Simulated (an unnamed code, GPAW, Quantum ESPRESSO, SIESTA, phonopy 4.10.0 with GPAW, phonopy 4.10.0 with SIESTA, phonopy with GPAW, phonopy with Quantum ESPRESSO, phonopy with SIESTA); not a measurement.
# HCl (I4mm once relaxed): phonons from several programs, part 2 of 3

Aim: the phonons of HCl (I4mm once relaxed) from the forces of several programs and bases.

Quantum ESPRESSO 7.5; DFT LDA, scalar-relativistic, plane waves, PseudoDojo norm-conserving pseudopotentials (first level; the others are named where they enter).

So far, highest frequency (cm⁻¹): step 5 (from forces to phonons, Quantum ESPRESSO LDA (own cell)) 2736.

### 7. Forces on displaced supercells, GPAW LDA dzp

Level of this step: DFT LDA, scalar-relativistic, numerical atomic orbitals (dzp), GPAW PAW setups (GPAW).

forces.py reads:

```python
import os
import numpy as np
from ase.io import read, write
from gpaw import GPAW, FermiDirac
from glob import glob
from ase.parallel import parprint, world

def calculator(label):
    return GPAW(mode='lcao', basis='dzp', h=0.14, xc='LDA', kpts={'size': (4, 4, 4), 'gamma': True},
                occupations=FermiDirac(0.01), convergence={'density': 1e-7}, maxiter=200, txt=label + '.txt')

forces = []
for name in sorted(glob('POSCAR-*')):
    atoms = read(name, format='vasp')
    atoms.calc = calculator(name.replace('POSCAR', 'disp'))
    forces.append(atoms.get_forces())
    parprint(name, 'energy', round(atoms.get_potential_energy(), 6), 'eV  largest force', round(float(abs(forces[-1]).max()), 5), 'eV/A', flush=True)
if world.rank == 0:
    np.save('forces.npy', np.array(forces))
```

POSCAR reads:

```
H  Cl
 1.0000000000000000
    -1.8019926000000004    1.8019926000000013    2.4943172000000002
     1.8019926000000008   -1.8019926000000006    2.4943171999999993
     1.8019926000000004    1.8019926000000004   -2.4943171999999993
 H   Cl 
   1   1
Direct
  0.6706187000000000  0.6706187000000002  0.0000000000000002
  0.9375442000000004  0.9375442000000000  0.0000000000000002
```

displace.py reads:

```python
import phonopy
from phonopy.interface.calculator import read_crystal_structure, write_supercells_with_displacements

cell, info = read_crystal_structure('POSCAR', interface_mode='vasp')
ph = phonopy.Phonopy(cell, supercell_matrix=[2, 2, 2], primitive_matrix='P')
ph.generate_displacements(distance=0.03)
write_supercells_with_displacements('vasp', ph.supercell, ph.supercells_with_displacements)
ph.save('phonopy_disp.yaml')
print(len(ph.supercells_with_displacements), 'displaced supercells of', len(ph.supercell), 'atoms')
```

Launch:

```console
$ python displace.py
$ mpirun -n 4 gpaw python forces.py
```

What it wrote:

```text
POSCAR-001 energy -49.593355 eV  largest force 0.56966 eV/A
POSCAR-002 energy -49.593661 eV  largest force 0.52515 eV/A
POSCAR-003 energy -49.593209 eV  largest force 0.52381 eV/A
POSCAR-004 energy -49.592969 eV  largest force 0.57656 eV/A
```

Worked out from the results:

- net force left over, by displaced cell: 0.00802, 0.02036, 0.00328, 0.00322 eV/Å

The largest force components lie between 0.52 and 0.58 eV/Å.

### 8. Force constants by phonopy, GPAW LDA dzp

phonons.py reads:

```python
import numpy as np
import phonopy

ph = phonopy.load('phonopy_disp.yaml', produce_fc=False, is_nac=False)
f = np.load('forces.npy')
ph.forces = f - f.mean(axis=1, keepdims=True)
ph.produce_force_constants()
ph.symmetrize_force_constants()
ph.run_mesh([2, 2, 2], is_gamma_center=True)
for q, w, x in zip(ph.mesh.qpoints, ph.mesh.weights, ph.mesh.frequencies):
    print('q', np.round(q, 4), 'weight', w, 'THz', np.round(x, 3))
ph.run_mesh([15, 15, 15], is_gamma_center=True)
ph.run_thermal_properties(temperatures=[100, 300], cutoff_frequency=0.05)
for t, F, S, C in zip(*ph.thermal_properties.thermal_properties):
    print(f'T {t:.0f} K  F {F:.3f} kJ/mol  S {S:.3f} J/K/mol  Cv {C:.3f} J/K/mol')
```

Launch:

```console
$ python phonons.py
```

What it wrote:

```text
q [0. 0. 0.] weight 1 THz [-0.    -0.     0.     5.325  5.325 79.186]
q [-0.5  0.   0. ] weight 4 THz [-5.551  1.44   2.914  4.007 10.211 80.57 ]
q [ 0.5 -0.5  0. ] weight 2 THz [-10.619   2.966   3.442   3.58    9.03   80.431]
q [-0.5 -0.5  0.5] weight 1 THz [-10.289 -10.289   2.1     2.1     4.879  81.541]
T 100 K  F 18.253 kJ/mol  S 23.159 J/K/mol  Cv 24.972 J/K/mol
T 300 K  F 9.925 kJ/mol  S 55.565 J/K/mol  Cv 32.298 J/K/mol
```

Numbers from this step:

* share of modes beyond 3i cm⁻¹ on the dense interpolated mesh: 0.1594
* lowest frequency on the path: -357.9 cm⁻¹
* highest optical zone-centre mode (no LO-TO term): 2641 cm⁻¹
* lowest optical zone-centre mode: 177.6 cm⁻¹
* lowest mode on the q mesh (acoustic ones at the zone centre apart): -354.2 cm⁻¹

No LO-TO term; unit eigenvectors of the mass-weighted matrix. Modes at Γ, with each element's share of the kinetic energy:

| mode | frequency (cm⁻¹) | H % | Cl % |
| --- | --- | --- | --- |
| 1 | 0.0 | 3 | 97 |
| 2 | 0.0 | 3 | 97 |
| 3 | 0.0 | 3 | 97 |
| 4 | 177.6 | 97 | 3 |
| 5 | 177.6 | 97 | 3 |
| 6 | 2641.4 | 97 | 3 |

Frequencies (cm⁻¹) at each irreducible wavevector; negative means imaginary. Frequencies by wavevector:

| q (fractions) | star | mode 1 | mode 2 | mode 3 | mode 4 | mode 5 | mode 6 |
| --- | --- | --- | --- | --- | --- | --- | --- |
| 0 0 0 | 1 | 0 | 0 | 0 | 177.6 | 177.6 | 2641 |
| -0.5 0 0 | 4 | -185.2 | 48.03 | 97.19 | 133.7 | 340.6 | 2688 |
| 0.5 -0.5 0 | 2 | -354.2 | 98.93 | 114.8 | 119.4 | 301.2 | 2683 |
| -0.5 -0.5 0.5 | 1 | -343.2 | -343.2 | 70.06 | 70.06 | 162.7 | 2720 |

Phonopy, no LO-TO term. Phonon branches along the path, in cm⁻¹:

| point | branch 1 | branch 2 | branch 3 | branch 4 | branch 5 | branch 6 |
| --- | --- | --- | --- | --- | --- | --- |
| Γ | 0 | 0 | 0 | 178 | 178 | 2641 |
| halfway | -220 | 69 | 70 | 102 | 247 | 2662 |
| X | -354 | 99 | 115 | 119 | 301 | 2683 |
| halfway | -244 | 102 | 118 | 124 | 309 | 2686 |
| P | 100 | 100 | 120 | 239 | 239 | 2688 |
| halfway | 48 | 88 | 119 | 140 | 293 | 2688 |
| N | -185 | 48 | 97 | 134 | 341 | 2688 |
| halfway | -58 | 56 | 65 | 95 | 273 | 2664 |
| Γ | 0 | 0 | 0 | 178 | 178 | 2641 |
| halfway | 38 | 38 | 121 | 174 | 174 | 2686 |
| M | -343 | -343 | 70 | 70 | 163 | 2720 |
| halfway | -348 | -318 | 68 | 78 | 160 | 2717 |
| S | -356 | -240 | 62 | 95 | 155 | 2710 |
| jump to S0 | -356 | -240 | 62 | 95 | 155 | 2710 |
| halfway | -265 | 31 | 75 | 104 | 252 | 2667 |
| Γ | 0 | 0 | 0 | 178 | 178 | 2641 |
| jump to X | -354 | 99 | 115 | 119 | 301 | 2683 |
| halfway | -352 | 92 | 113 | 121 | 242 | 2689 |
| R | -348 | -152 | 85 | 96 | 150 | 2703 |
| jump to G | -348 | -152 | 85 | 96 | 150 | 2703 |
| halfway | -345 | -300 | 74 | 78 | 158 | 2715 |
| M | -343 | -343 | 70 | 70 | 163 | 2720 |

The phonon branches as a text plot (rows in cm⁻¹; labels by their first letter):

```
   2656 |********************************************************
   2528 |
   2399 |
   2271 |
   2143 |
   2015 |
   1886 |
   1758 |
   1630 |
   1502 |
   1373 |
   1245 |
   1117 |
    989 |
    860 |
    732 |
    604 |
    476 |
    347 |      ******    ******                          *
    219 |******      ****      *********  *************** **  ***
     91 | *************************  ******************* ********
    -37 |***             *     ******   *       *     ***   *
   -166 |   **      *     *****          *          **       *
   -294 |     ******                      **********     ********
         Γ       X   P      N      Γ        M S|S      Γ|X R|G  M
```

The phonon density of states has structure finer than the step of the table below, so its rows give means over 100 cm⁻¹, whole bins alone (the curve runs from -367 to 2811 cm⁻¹). Peaks (cm⁻¹: height): Cl 92.4: 0.0290; H -307.4: 0.00364, 272.3: 0.00766, 2691.2: 0.0143.

Phonopy on the run's constants, 19x19x21 mesh, Gaussian sigma 22.7 cm-1. Phonon density of states against wavenumber; means over each step; values in 1/cm⁻¹/cell:

| wavenumber (cm⁻¹) | Cl | H |
| --- | --- | --- |
| -300 | 1.5e-5 | 0.00335 |
| -200 | 6.0e-5 | 0.00302 |
| -100 | 2.6e-4 | 0.00180 |
| 0 | 0.00427 | 5.9e-4 |
| 100 | 0.0225 | 0.00193 |
| 200 | 0.00249 | 0.00399 |
| 300 | 1.9e-4 | 0.00492 |
| 400 | 2.8e-6 | 1.1e-4 |
| 500 | 0 | 0 |
| 600 | 0 | 0 |
| 700 | 0 | 0 |
| 800 | 0 | 0 |
| 900 | 0 | 0 |
| 1000 | 0 | 0 |
| 1100 | 0 | 0 |
| 1200 | 0 | 0 |
| 1300 | 0 | 0 |
| 1400 | 0 | 0 |
| 1500 | 0 | 0 |
| 1600 | 0 | 0 |
| 1700 | 0 | 0 |
| 1800 | 0 | 0 |
| 1900 | 0 | 0 |
| 2000 | 0 | 0 |
| 2100 | 0 | 0 |
| 2200 | 0 | 0 |
| 2300 | 0 | 0 |
| 2400 | 0 | 0 |
| 2500 | 0 | 0 |
| 2600 | 3.1e-5 | 0.00108 |
| 2700 | 2.3e-4 | 0.00856 |

The thermal lines of the log leave the imaginary modes out and are not taken as results.

The highest mode goes from 2736 cm⁻¹ in the first level to 2720 cm⁻¹ in the same cell.

### 9. Side by side: Quantum ESPRESSO LDA PseudoDojo 62 (own cell) and GPAW LDA dzp

Modes are matched by rank at each shared wavevector, so modes of unlike symmetry can be paired where their order differs.

Numbers from this step:

```yaml
root_mean_square_difference: 23.05 cm⁻¹
largest_difference: 51.96 cm⁻¹
root_mean_square_difference_on_the_path: 20.7 cm⁻¹
largest_difference_on_the_path: 90.3 cm⁻¹
```

The 12 of 21 modes that differ most. Frequencies side by side:

| q (reciprocal lattice) | mode | Quantum ESPRESSO LDA PseudoDojo 62 (own cell) (cm⁻¹) | GPAW LDA dzp (cm⁻¹) |
| --- | --- | --- | --- |
| 0 0 0 | 4 | 137.2 | 177.6 |
| 0 0 0 | 5 | 137.2 | 177.6 |
| 0 0 0 | 6 | 2693 | 2641 |
| -0.5 0 0 | 3 | 78.66 | 97.19 |
| -0.5 0 0 | 5 | 307.4 | 340.6 |
| -0.5 0 0 | 6 | 2710 | 2688 |
| 0.5 -0.5 0 | 1 | -328.3 | -354.2 |
| 0.5 -0.5 0 | 3 | 93.94 | 114.8 |
| 0.5 -0.5 0 | 5 | 282.4 | 301.2 |
| 0.5 -0.5 0 | 6 | 2706 | 2683 |
| -0.5 -0.5 0.5 | 5 | 146.4 | 162.7 |
| -0.5 -0.5 0.5 | 6 | 2736 | 2720 |

Lines: Quantum ESPRESSO LDA PseudoDojo 62 (own cell). The phonon branches at the labelled points (cm⁻¹):

| point | branch 1 | branch 2 | branch 3 | branch 4 | branch 5 | branch 6 |
| --- | --- | --- | --- | --- | --- | --- |
| Γ | 0 | 0 | 0 | 137 | 137 | 2693 |
| halfway | -212 | 61 | 66 | 91 | 222 | 2700 |
| X | -328 | 93 | 94 | 119 | 282 | 2706 |
| halfway | -230 | 94 | 97 | 121 | 285 | 2706 |
| P | 94 | 94 | 96 | 216 | 216 | 2705 |
| halfway | -42 | 74 | 94 | 129 | 265 | 2708 |
| N | -197 | 37 | 79 | 125 | 307 | 2710 |
| halfway | -102 | 31 | 52 | 90 | 239 | 2702 |
| Γ | 0 | 0 | 0 | 137 | 137 | 2693 |
| halfway | -20 | -20 | 106 | 122 | 122 | 2715 |
| M | -331 | -331 | 66 | 66 | 146 | 2736 |
| halfway | -335 | -307 | 64 | 74 | 144 | 2734 |
| S | -341 | -234 | 58 | 91 | 137 | 2728 |
| S0 | -341 | -234 | 58 | 91 | 137 | 2728 |
| halfway | -258 | 26 | 65 | 103 | 226 | 2703 |
| Γ | 0 | 0 | 0 | 137 | 137 | 2693 |
| X | -328 | 93 | 94 | 119 | 282 | 2706 |
| halfway | -329 | 87 | 103 | 112 | 224 | 2710 |
| R | -330 | -151 | 80 | 94 | 129 | 2722 |
| G | -330 | -151 | 80 | 94 | 129 | 2722 |
| halfway | -331 | -291 | 70 | 75 | 141 | 2732 |
| M | -331 | -331 | 66 | 66 | 146 | 2736 |

The same for GPAW LDA dzp:

| point | branch 1 | branch 2 | branch 3 | branch 4 | branch 5 | branch 6 |
| --- | --- | --- | --- | --- | --- | --- |
| Γ | 0 | 0 | 0 | 178 | 178 | 2641 |
| X | -354 | 99 | 115 | 119 | 301 | 2683 |
| P | 100 | 100 | 120 | 239 | 239 | 2688 |
| N | -185 | 48 | 97 | 134 | 341 | 2688 |
| Γ | 0 | 0 | 0 | 178 | 178 | 2641 |
| M | -343 | -343 | 70 | 70 | 163 | 2720 |
| S | -356 | -240 | 62 | 95 | 155 | 2710 |
| S0 | -356 | -240 | 62 | 95 | 155 | 2710 |
| Γ | 0 | 0 | 0 | 178 | 178 | 2641 |
| X | -354 | 99 | 115 | 119 | 301 | 2683 |
| R | -348 | -152 | 85 | 96 | 150 | 2703 |
| G | -348 | -152 | 85 | 96 | 150 | 2703 |
| M | -343 | -343 | 70 | 70 | 163 | 2720 |

The first set of phonon branches as a text plot (rows in cm⁻¹; labels by their first letter):

```
   2672 |********************************************************
   2543 |
   2414 |
   2285 |
   2156 |
   2027 |
   1898 |
   1769 |
   1640 |
   1512 |
   1383 |
   1254 |
   1125 |
    996 |
    867 |
    738 |
    609 |
    480 |
    351 |                 ****
    222 |  ***************    ****   **          ****** ****
     93 |********************************************************
    -36 |**                     ********        *  *****
   -165 |  ***      *    *******        **          **      **
   -293 |     ******                      **********    *********
         Γ       X   P      N      Γ        M  S        X   G   M
```

Differences on the mesh leave out the acoustic modes at Γ and count each listed wavevector once.

The largest difference on the solved modes is 52.0 cm⁻¹, 1.9 % of the first level's highest frequency, between 2693 and 2641 cm⁻¹ as paired by rank; along the path, away from Γ and branch by branch, the interpolated bands part by up to 90 cm⁻¹.

### 10. Atoms to rest in the given cell, SIESTA LDA DZP

The cell is kept, and the atoms are brought to rest at this level, so that the force constants belong to its own geometry. Strictly confined atomic orbitals (DZP) keep the basis small; forces then carry an error of the basis and a ripple from the real-space grid.

This step: DFT LDA, numerical atomic orbitals (DZP), PseudoDojo norm-conserving pseudopotentials converted to PSML (SIESTA 5.4.2).

relax.py reads:

```python
import os
import numpy as np
from ase.io import read, write
from ase.units import Rydberg
from ase.calculators.siesta import Siesta
from ase.calculators.siesta.parameters import Species
from ase.constraints import FixSymmetry
from ase.optimize import BFGS

def calculator(label):
    return Siesta(label='siesta', directory=label, command='mpirun -n 4 siesta < PREFIX.fdf > PREFIX.out', xc='PW92', basis_set='DZP',
                  energy_shift=0.005 * Rydberg, mesh_cutoff=800 * Rydberg, spin='non-polarized', pseudo_path=os.path.abspath('pseudo'), symlink_pseudos=True,
                  species=[Species(symbol=e, basis_set='DZP', pseudopotential=e + '.psml') for e in ['H', 'Cl']],
                  fdf_arguments={'kgrid.MonkhorstPack': ['8 0 0 0.0', '0 8 0 0.0', '0 0 8 0.0'], 'SCF.DM.Tolerance': 1e-6, 'MaxSCFIterations': 200, 'SCF.MustConverge': True,
                                 'ElectronicTemperature': '0.01 eV', 'SCF.Mixer.Weight': 0.2, 'SCF.Mixer.History': 8, 'Diag.ParallelOverK': True,
                                 'Grid.CellSampling': ['0.5 0.5 0.0', '0.5 0.0 0.5', '0.0 0.5 0.5']})

atoms = read('POSCAR')
atoms.set_constraint(FixSymmetry(atoms, symprec=1e-3))
atoms.calc = calculator('relax')
opt = BFGS(atoms, trajectory='relax.traj')
if not opt.run(fmax=0.002, steps=80):
    raise RuntimeError('relaxation not converged')
print('cell', atoms.cell.cellpar().round(4), 'volume per atom', round(atoms.get_volume() / len(atoms), 4))
```

POSCAR reads:

```
H  Cl
 1.0000000000000000
    -1.8019926002547431    1.8019926002547431    2.4943171999999998
     1.8019926002547431   -1.8019926002547431    2.4943171999999998
     1.8019926002547431    1.8019926002547431   -2.4943171999999998
 H   Cl 
   1   1
Direct
  0.7031100000000000  0.7031099999999999 -0.0000000000000000
  0.9648900000000000  0.9648900000000001 -0.0000000000000000
```

Launch:

```console
$ python relax.py
```

What it wrote:

```text
[clock times left out]
Step          Energy          fmax
BFGS:    0     -462.339803        0.741634
BFGS:    1     -462.349201        0.157456
BFGS:    2     -462.349682        0.012229
BFGS:    3     -462.349685        0.000276
cell [  3.5659   3.5659   3.5659 119.293  119.293   91.229 ] volume per atom 16.199
```

Step by step:

| step | energy less that of the first step (eV) | largest force (eV/Å) |
| --- | --- | --- |
| 1 | 0.0000 | 0.7416 |
| 2 | -0.0094 | 0.1575 |
| 3 | -0.0099 | 0.0122 |
| 4 | -0.0099 | 0.0003 |

The atoms that moved most (Å):

| atom | dx | dy | dz | length |
| --- | --- | --- | --- | --- |
| H1 | 0.000 | 0.000 | -0.014 | 0.014 |
| Cl2 | 0.000 | 0.000 | 0.014 | 0.014 |

Final coordinates:

```cif
data_structure
_symmetry_space_group_name_H-M 'P 1'
_symmetry_Int_Tables_number 1
_cell_length_a 3.5659
_cell_length_b 3.5659
_cell_length_c 3.5659
_cell_angle_alpha 119.293
_cell_angle_beta 119.293
_cell_angle_gamma 91.229
_cell_volume 32.40
loop_
_atom_site_label
_atom_site_type_symbol
_atom_site_fract_x
_atom_site_fract_y
_atom_site_fract_z
_atom_site_occupancy
H1 H 0.70037 0.70037 0.00000 1
Cl2 Cl 0.96763 0.96763 0.00000 1
```

The free energy falls by 4.9 meV an atom, and the optimiser's largest gradient ends at 2.8e-4 eV/Å.

### 11. Displaced cells, SIESTA LDA DZP

forces.py reads:

```python
import os
import numpy as np
from ase.io import read, write
from ase.units import Rydberg
from ase.calculators.siesta import Siesta
from ase.calculators.siesta.parameters import Species
from glob import glob

def calculator(label):
    return Siesta(label='siesta', directory=label, command='mpirun -n 4 siesta < PREFIX.fdf > PREFIX.out', xc='PW92', basis_set='DZP',
                  energy_shift=0.005 * Rydberg, mesh_cutoff=800 * Rydberg, spin='non-polarized', pseudo_path=os.path.abspath('pseudo'), symlink_pseudos=True,
                  species=[Species(symbol=e, basis_set='DZP', pseudopotential=e + '.psml') for e in ['H', 'Cl']],
                  fdf_arguments={'kgrid.MonkhorstPack': ['4 0 0 0.0', '0 4 0 0.0', '0 0 4 0.0'], 'SCF.DM.Tolerance': 1e-6, 'MaxSCFIterations': 200, 'SCF.MustConverge': True,
                                 'ElectronicTemperature': '0.01 eV', 'SCF.Mixer.Weight': 0.2, 'SCF.Mixer.History': 8, 'Diag.ParallelOverK': True,
                                 'Grid.CellSampling': ['0.5 0.5 0.0', '0.5 0.0 0.5', '0.0 0.5 0.5']})

forces = []
for name in sorted(glob('POSCAR-*')):
    atoms = read(name, format='vasp')
    atoms.calc = calculator(name.replace('POSCAR', 'disp'))
    forces.append(atoms.get_forces())
    print(name, 'energy', round(atoms.get_potential_energy(), 6), 'eV  largest force', round(float(abs(forces[-1]).max()), 5), 'eV/A', flush=True)
np.save('forces.npy', np.array(forces))
```

POSCAR reads:

```
H  Cl
 1.0000000000000000
    -1.8019926000000004    1.8019926000000013    2.4943172000000002
     1.8019926000000008   -1.8019926000000006    2.4943171999999993
     1.8019926000000004    1.8019926000000004   -2.4943171999999993
 H   Cl 
   1   1
Direct
  0.7003663000000001  0.7003663000000001  0.0000000000000001
  0.9676343000000002  0.9676343000000002  0.0000000000000002
```

displace.py is that of step 7.

Launch:

```console
$ python displace.py
$ python forces.py
```

What it wrote:

```text
POSCAR-001 energy -3698.791767 eV  largest force 0.56154 eV/A
POSCAR-002 energy -3698.792066 eV  largest force 0.50367 eV/A
POSCAR-003 energy -3698.791669 eV  largest force 0.52106 eV/A
POSCAR-004 energy -3698.791386 eV  largest force 0.57749 eV/A
```

Worked out from the results:

```yaml
net_force_left_over_by_displaced_cell: 0.0013, 0.00142, 0.00172, 0.00179 eV/Å
```

The largest force components lie between 0.50 and 0.58 eV/Å.

### 12. Force constants by phonopy, SIESTA LDA DZP

phonons.py is that of step 8.

Launch:

```console
$ python phonons.py
```

What it wrote:

```text
q [0. 0. 0.] weight 1 THz [-3.602 -3.602 -0.    -0.     0.    78.888]
q [-0.5  0.   0. ] weight 4 THz [-7.622  0.864  2.324  3.586  9.015 79.486]
q [ 0.5 -0.5  0. ] weight 2 THz [-11.298   2.765   2.887   3.425   7.193  79.439]
q [-0.5 -0.5  0.5] weight 1 THz [-11.346 -11.346   1.804   1.804   4.292  80.614]
T 100 K  F 17.067 kJ/mol  S 26.726 J/K/mol  Cv 25.694 J/K/mol
T 300 K  F 8.061 kJ/mol  S 58.485 J/K/mol  Cv 30.762 J/K/mol
```

Worked out from the results:

* share of modes beyond 3i cm⁻¹ on the dense interpolated mesh: 0.2012
* lowest frequency on the path: -394.5 cm⁻¹
* highest optical zone-centre mode (no LO-TO term): 2631 cm⁻¹
* lowest optical zone-centre mode: -120.1 cm⁻¹
* lowest mode on the q mesh (acoustic ones at the zone centre apart): -378.4 cm⁻¹

No LO-TO term; unit eigenvectors of the mass-weighted matrix. Modes at Γ, with each element's share of the kinetic energy (negative means imaginary):

| mode | frequency (cm⁻¹) | H % | Cl % |
| --- | --- | --- | --- |
| 1 | -120.1 | 97 | 3 |
| 2 | -120.1 | 97 | 3 |
| 3 | 0.0 | 3 | 97 |
| 4 | 0.0 | 3 | 97 |
| 5 | 0.0 | 3 | 97 |
| 6 | 2631.4 | 97 | 3 |

Displacements in mode 1 (-120.1 cm⁻¹), the largest set to 1:
```
H1  -0.31  1.00  0.00
Cl2  0.01 -0.03  0.00
```

Displacements in mode 6 (2631.4 cm⁻¹), the largest set to 1:
```
H1   0.00  0.00  1.00
Cl2  0.00  0.00 -0.03
```

(Part 2 of 3 ends here.)

[Host names and launcher messages were left out of these logs when they were recorded.]

[Logs are printed without paths, hosts, clocks, repeated set-up lines and the standing remarks that a program may print on its own settings, such as how far it seeks lower states.]

[Hosts, paths, dates, database ids (printed as entryN), source tags and the programs' standing remarks are cut or masked in the printed files.]
